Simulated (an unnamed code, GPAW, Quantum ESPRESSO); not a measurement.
# TiSe2: valence-band photoemission, part 9 of 9

What would valence photoemission of TiSe2 look like, and what sets its shape?

What experiments report for this system:
- Band energy, binding energy of Se 4p-derived band (peak C) at M point, relative to Fermi level: 2 eV (momentum-resolved photoelectron spectroscopy; single crystal grown by chemical vapor transport, cleaved before measurement; 300 K; rounded band position read from photoemission map; kz only approximately at M, based on an assumed inner potential). “Momentum-resolved resonant photoelectron spectroscopic study for 1T-TiSe2: Observation of negative q in the Fano resonance due to inter-atomic interaction in the valence band”, 2024, arxiv:2402.04664.

unnamed code, Quantum ESPRESSO 7.5 and GPAW 26.7.0; DFT, PBE, plane-wave PAW, default files, scalar-relativistic (the session's first sound run).

So far. Step 6 (Quantum ESPRESSO: self-consistent run): The run ends at a pressure of 1.48 GPa, with forces up to 0.068 eV/Å. Step 9 (Quantum ESPRESSO: bands): Of the bands kept, 4 cross the Fermi level on this path.

## 12. Other settings

This step: DFT, PBE, plane-wave PAW, default files, scalar-relativistic; changed: scf.mixing.preconditioner = "kerker_dos", kpoints.mp_grid.shift = [0.5, 0.5, 0.5] (unnamed code).

Some settings are changed to see whether the read-outs move.

Input file input.yaml:

```yaml
crystal:
  lattice:
    - [3.536, 0.0, 0.0]
    - [-1.768, 3.0622658278, 0.0]
    - [0.0, 0.0, 6.004]
  atoms:
    - { symbol: Se, position: [0.6666666667, 0.3333333333, 0.7448] }
    - { symbol: Se, position: [0.3333333333, 0.6666666667, 0.2552] }
    - { symbol: Ti, position: [0.0, 0.0, 0.0] }
kpoints:
  mp_grid: { grid: [12, 12, 6], shift: [0.5, 0.5, 0.5] }
scf:
  occupations: { method: fermi_dirac, width: 0.02 }
  n_extra_bands: 10
  mixing: { preconditioner: kerker_dos }
hamiltonian:
  xc: pbe
  pseudopotentials: { kind: paw }
output:
  forces: true
  stress: true
  dos:
    projected: true
    de: 0.05
    e_range: [-30, 12]
    nscf_kmesh: { grid: [18, 18, 8] }
```

Run with:

```sh
> dft run input.yaml --threads 4 --pin off --max-ram 8192MiB --backend cpu --events-out ev --progress --plain --runs-dir out
```

Numbers of over 12 decimals in the logs are rounded to 6 here.

The log of the run:

```text
Warning: crystal.symmetry: narrowed to the stabiliser of the k-point mesh — unitary ops 12 → 4; excluded 8 operations that carry a point of the 12×12×6 mesh (shift [0.5, 0.5, 0.5]) off the mesh (the run samples exactly the mesh kpoints.mp_grid names, as under crystal.symmetry.detect: false, and its converged state has the mesh's symmetry, not the crystal's; ε∞, the Born charges and the force constants of a linear response (`dielectric:` by the response, `phonons.method: dfpt`) are averaged over those of the crystal's operations that the state keeps within a tolerance, where `mesh_tensors`, `unaveraged_element` or `gamma_mean_max_change_ev_ang2` stands beside them; [rest of the remark cut]
[...]
Crystal: 3 atoms, lattice volume = 65.012 Å³
Basis set: ecut = 420 eV, 1287 PW (Γ), exchange–correlation on 48×48×90 points (8 copies of the dense FFT grid, shifted against one another)
Bands: 32, of which v1, the nominal top of the filled ones, is band 22 counted from 1 (21 counted from 0)
Symmetry: 4 space group operations
k-points: 234 of 864
[...]
SCF iter   1: F=—  HF=-13441.167575 eV  |F-HF|=—  |Δ(HF+E_count)|=         —  Δρ=3.59e-3  dr2=1.83e-2  ethr=1.77e-3  ⟨swp⟩=5.9  Hψ=30761  notcnv=0  defer=16
[...]
SCF iter   6: F=-13441.166578 eV  HF=-13441.166578 eV  |F-HF|=2.44e-8  |Δ(HF+E_count)|=   3.57e-7  Δρ=8.41e-6  dr2=6.11e-8  ethr=2.27e-10  ⟨swp⟩=6.9  Hψ=36203  notcnv=0
SCF 1 converged in 6 iterations: F = -13441.166578 eV  dr2 = 6.11e-8
[...]
SCF converged after 6 iterations
Free energy (F): -13441.166578 eV
[...]
Internal energy: -13441.165375 eV  (E = F + TS)
E sigma→0 (E₀):  -13441.165976 eV
Entropy (-TS):   -0.001203 eV (-0.401 meV/atom)
Fermi energy:    9.656663 eV
[...]
--- Forces (eV/Å), atoms counted from 1 ---
  atom   1  Se     0.00072312    -0.00041749    -0.07338150
  atom   2  Se    -0.00072312     0.00041749     0.07338150
  atom   3  Ti    -0.00000000     0.00000000     0.00000000
  max |Σ_I F_I| component: 3.94e-31 eV/Å
--- Stress (GPa, compression-positive) ---
        1.092492      -0.063206      -0.025755
       -0.063206       1.019507       0.014870
       -0.025755       0.014870       2.562774
  P = ⅓ Tr σ = 1.5583 GPa (15.583 kbar)
--- Band table (eV; the first three rows and the last of 234) ---
  k-point 0: bands = [... 18 lower, 7.3576, 9.3990, 9.5726, 9.6351, 10.2697, 10.5157, 10.6660, 12.7850, ... 6 higher]
  k-point 1: bands = [... 18 lower, 7.3804, 8.6078, 9.3314, 9.5701, 10.2931, 10.4797, 10.9782, 12.8112, ... 6 higher]
  k-point 2: bands = [... 18 lower, 7.4016, 7.8271, 9.2711, 9.5032, 10.2855, 10.4462, 11.1055, 12.9300, ... 6 higher]
  k-point 233: bands = [... 18 lower, 6.8544, 7.0538, 7.3678, 8.2905, 9.7563, 10.9981, 11.3601, 12.9871, ... 6 higher]
```

It took 16 s on 4 threads of Arm Neoverse V2, shared host; peak memory 0.86 GiB; 63 s of CPU time.

Numbers from this step:

```yaml
free_energy: -13441.1666 eV
energy_at_zero_smearing: -13441.1660 eV
smearing_term_ts: 0.001203 eV
fermi_energy: 9.657 eV
symmetry_operations: 4
pressure: 1.558 GPa
share_of_occupied_states_in_no_projected_shell: 0.0089 of the occupied states in the window
dos_at_the_fermi_level: 0.8033 states/eV/cell
```

Maxima picked by a test of local sharpness, so broad peaks and shoulders can be missing; peaks within 0.45 eV of a curve's cut are left out. Valence peaks, by row:

| photon energy (eV) | binding energy (eV) | height (% of the maximum within 13 eV) | main shell | its share (%) |
| --- | --- | --- | --- | --- |
| 21.2 | 4.25 | 54.16 | Se 4p | 81.4 |
| 21.2 | 2.35 | 100 | Se 4p | 61.3 |
| 21.2 | 1.45 | 58.72 | Se 4p | 78.35 |
| 100 | 12.4 | 21.62 | Se 4s | 70.54 |
| 100 | 4.25 | 31.52 | Ti 3d | 72.43 |
| 100 | 2.35 | 100 | Ti 3d | 88.57 |
| 100 | 0.05 | 14.65 | Ti 3d | 91.75 |
| 1487 | 12.45 | 86.23 | Se 4s | 97.12 |
| 1487 | 4.3 | 71.14 | Se 4p | 91.27 |
| 1487 | 2.35 | 100 | Se 4p | 90.16 |
| 1487 | 1.4 | 72.47 | Se 4p | 93.71 |
| 5415 | 12.45 | 100 | Se 4s | 98.54 |
| 5415 | 4.3 | 41.41 | Se 4p | 87.56 |
| 5415 | 2.35 | 55.06 | Se 4p | 91.45 |
| 5415 | 1.45 | 41 | Se 4p | 92.19 |
| 8048 | 12.45 | 100 | Se 4s | 98.8 |
| 8048 | 4.3 | 31.99 | Se 4p | 84.45 |
| 8048 | 2.35 | 41.93 | Se 4p | 89.48 |
| 8048 | 1.45 | 31.26 | Se 4p | 90.1 |

Spectra as before, but with a recipe of its own (widths, and in some runs the light), which changes peak heights and what is resolved: Gaussian 0.1 eV, Lorentzian 0.1 eV plus 0.08 times the binding energy, unpolarised light, analyser at 54.7°, Fermi edge at 300 K; some photon energies differ too.

The two runs compared:

| quantity | this run | base run | difference |
| --- | --- | --- | --- |
| DOS at the Fermi level (states/eV/cell) | 0.8033 | 0.7922 | 0.0111 |

The free energy moves by 1.8 meV an atom against the base run, the DOS at the Fermi level from 0.79 to 0.80 states/eV.

## 13. Other settings

This step: DFT, PBE, plane-wave PAW, default files, scalar-relativistic; changed: scf.occupations.method = "cold", scf.occupations.width = 0.1, scf.lower_state_search = "light" (unnamed code).

Some settings are changed to see whether the read-outs move.

input.yaml, the sections that differ from step 12:

```yaml
kpoints:
  mp_grid: { grid: [12, 12, 6] }
scf:
  occupations: { method: cold, width: 0.1 }
  n_extra_bands: 10
  lower_state_search: light
# crystal, hamiltonian, output: as in step 12
```

The log of the run:

```text
[...]
Crystal: 3 atoms, lattice volume = 65.012 Å³
Basis set: ecut = 420 eV, 1287 PW (Γ), exchange–correlation on 48×48×90 points (8 copies of the dense FFT grid, shifted against one another)
Bands: 32, of which v1, the nominal top of the filled ones, is band 22 counted from 1 (21 counted from 0)
Symmetry: 12 space group operations
[...]
k-points: 100 of 864
[...]
SCF iter   1: F=—  HF=-13441.172193 eV  |F-HF|=—  |Δ(HF+E_count)|=         —  Δρ=3.04e-3  dr2=1.29e-2  ethr=1.77e-3  ⟨swp⟩=5.1  Hψ=13379  notcnv=0  defer=50
[...]
SCF iter   6: F=-13441.171462 eV  HF=-13441.171462 eV  |F-HF|=4.92e-9  |Δ(HF+E_count)|=   1.32e-7  S|Δr|=    0.00e0  Δρ=3.99e-6  dr2=7.76e-9  ethr=2.27e-10  ⟨swp⟩=8.3  Hψ=15450  notcnv=0
SCF 1 converged in 6 iterations: F = -13441.171462 eV  dr2 = 7.76e-9
[...]
SCF converged after 6 iterations
Stability not checked: this state was not tested for a lower state beside it, because cold or Methfessel-Paxton smearing, or corrected tetrahedra, fill the levels in a way that the test cannot read (fill_not_monotonic; see scf.lower_state_search)
Free energy (F): -13441.171462 eV
[...]
Internal energy: -13441.171263 eV  (E = F + TS)
E sigma→0 (E₀):  -13441.171396 eV
Entropy (-TS):   -0.000199 eV (-0.066 meV/atom)
Fermi energy:    9.656690 eV
[...]
--- Forces (eV/Å), atoms counted from 1 ---
  atom   1  Se     0.00000000     0.00000000    -0.06189545
  atom   2  Se     0.00000000    -0.00000000     0.06189545
  atom   3  Ti    -0.00000000    -0.00000000     0.00000000
  max |Σ_I F_I| component: 1.39e-17 eV/Å
--- Stress (GPa, compression-positive) ---
        1.166930       0.000000      -0.000000
       -0.000000       1.166930      -0.000000
       -0.000000      -0.000000       2.187076
  P = ⅓ Tr σ = 1.5070 GPa (15.070 kbar)
--- Band table (eV; the first three rows and the last of 100) ---
  k-point 0: bands = [... 18 lower, 7.3424, 9.8418, 10.1116, 10.1116, 10.1328, 10.1328, 10.3041, 12.9725, ... 6 higher]
  k-point 1: bands = [... 18 lower, 7.3558, 9.0676, 10.0703, 10.0703, 10.1133, 10.1133, 10.6407, 13.0545, ... 6 higher]
  k-point 2: bands = [... 18 lower, 7.3834, 7.8920, 9.9646, 9.9646, 10.1026, 10.1026, 10.8300, 13.2161, ... 6 higher]
  k-point 99: bands = [... 18 lower, 5.8567, 6.5344, 7.5784, 7.5784, 10.7635, 10.9154, 10.9154, 13.0572, ... 6 higher]
```

The job ended after 6.7 s (4 threads; peak memory 0.52 GiB).

This step gave:

- free energy: -13441.1715 eV
- energy at zero smearing: -13441.1714 eV
- symmetry operations: 12
- pressure: 1.507 GPa
- DOS at the Fermi level: 0.801 states/eV/cell

The two runs compared:

| quantity | this run | base run | difference |
| --- | --- | --- | --- |
| DOS at the Fermi level (states/eV/cell) | 0.801 | 0.7922 | 0.00880 |

The free energy moves by 0.2 meV an atom against the base run, the DOS at the Fermi level from 0.79 to 0.80 states/eV.

## 14. The programs side by side

Each program ran the same cell and functional with its own potentials and basis. Levels are from each run's zero of energy. The LCAO run uses a double-zeta polarised basis, which isn't converged: its levels can miss those of plane waves by tenths of an eV or more, filled ones included.

| quantity | unnamed code | QE | GPAW | GPAW LCAO |
| --- | --- | --- | --- | --- |

## 15. Summary of results

```json
{"least gap on the mesh and the path": "under 0.05 eV or none", "strongest listed peak within 13 eV of the zero, at 1486.7 eV": "2.4 eV binding, mostly Se 4p", "strongest listed peak within 13 eV of the zero, at 21.2 eV": "2.4 eV binding, mostly Se 4p", "Ti 3d centre of the filled part": "-3.17 eV (2.8 states an atom)", "PBE (7.8 s on 4 threads)": "no clear gap, highest Al Kα peak within 13 eV at 2.4 eV (Se 4p)", "spin–orbit (1.7 min on 4 threads)": "no clear gap, highest Al Kα peak within 13 eV at 12.4 eV (Se 4s)", "+U (9.3 s on 4 threads)": "no clear gap, highest Al Kα peak within 13 eV at 3.0 eV (Se 4p)", "PBEsol (7.7 s on 4 threads)": "no clear gap, highest Al Kα peak within 13 eV at 12.4 eV (Se 4s)", "qe": "no clear gap, highest Al Kα peak within 13 eV at 12.4 eV (Se 4s)", "other settings (16 s on 4 threads)": "no clear gap, highest Al Kα peak within 13 eV at 2.4 eV (Se 4p)", "other settings #2 (6.7 s on 4 threads)": "no clear gap, highest Al Kα peak within 13 eV at 12.3 eV (Se 4s)"}
```

In words: TiSe2 is without a gap at the base level, and its valence spectrum changes with photon energy as the shells' cross sections do. At 21.2 eV the valence spectrum has its highest listed peaks within 10.8 eV at 2.4 eV (Se 4p) and 4.2 eV (Se 4p). At 1486.7 eV the valence spectrum has its highest listed peaks within 13 eV at 2.4 eV (Se 4p), 4.2 eV (Se 4p) and 12.4 eV (Se 4s). The shell named is the one with most of the intensity, cross sections included, not always the one with most states there. In the main run, from 1486.7 eV towards hard X-rays the Se 4s share grows by 28 points, as its cross section falls more slowly with photon energy than those of the shells it gains on. No difference from the measured values is worked out, since they weren't matched one to one with these outputs. At 21.2 eV the area is led by Se 4p (73 %), at 9251.7 eV by Se 4s (66 %), a shell that the model's window at 21.2 eV leaves out. These are Kohn–Sham levels; self-energy shifts and satellites are missing. Each run has its own recipe for the spectra (widths, photon energies, in some runs the light), so peak heights and places can differ between runs for that reason too.

[Logs are printed without paths, hosts, clocks, repeated set-up lines and the standing remarks that a program may print on its own settings, such as how far it seeks lower states.]

[Hosts, paths, dates, database ids (printed as entryN), source tags and the programs' standing remarks are cut or masked in the printed files.]

[Maps of the electrostatic potential energy from the unnamed code leave out the sawtooth potential of an applied field or a dipole correction, so their vacuum need not be flat; work functions include it.]

[Peak lists hold at most the 14 tallest peaks of each spectrum; further lines can be left out.]
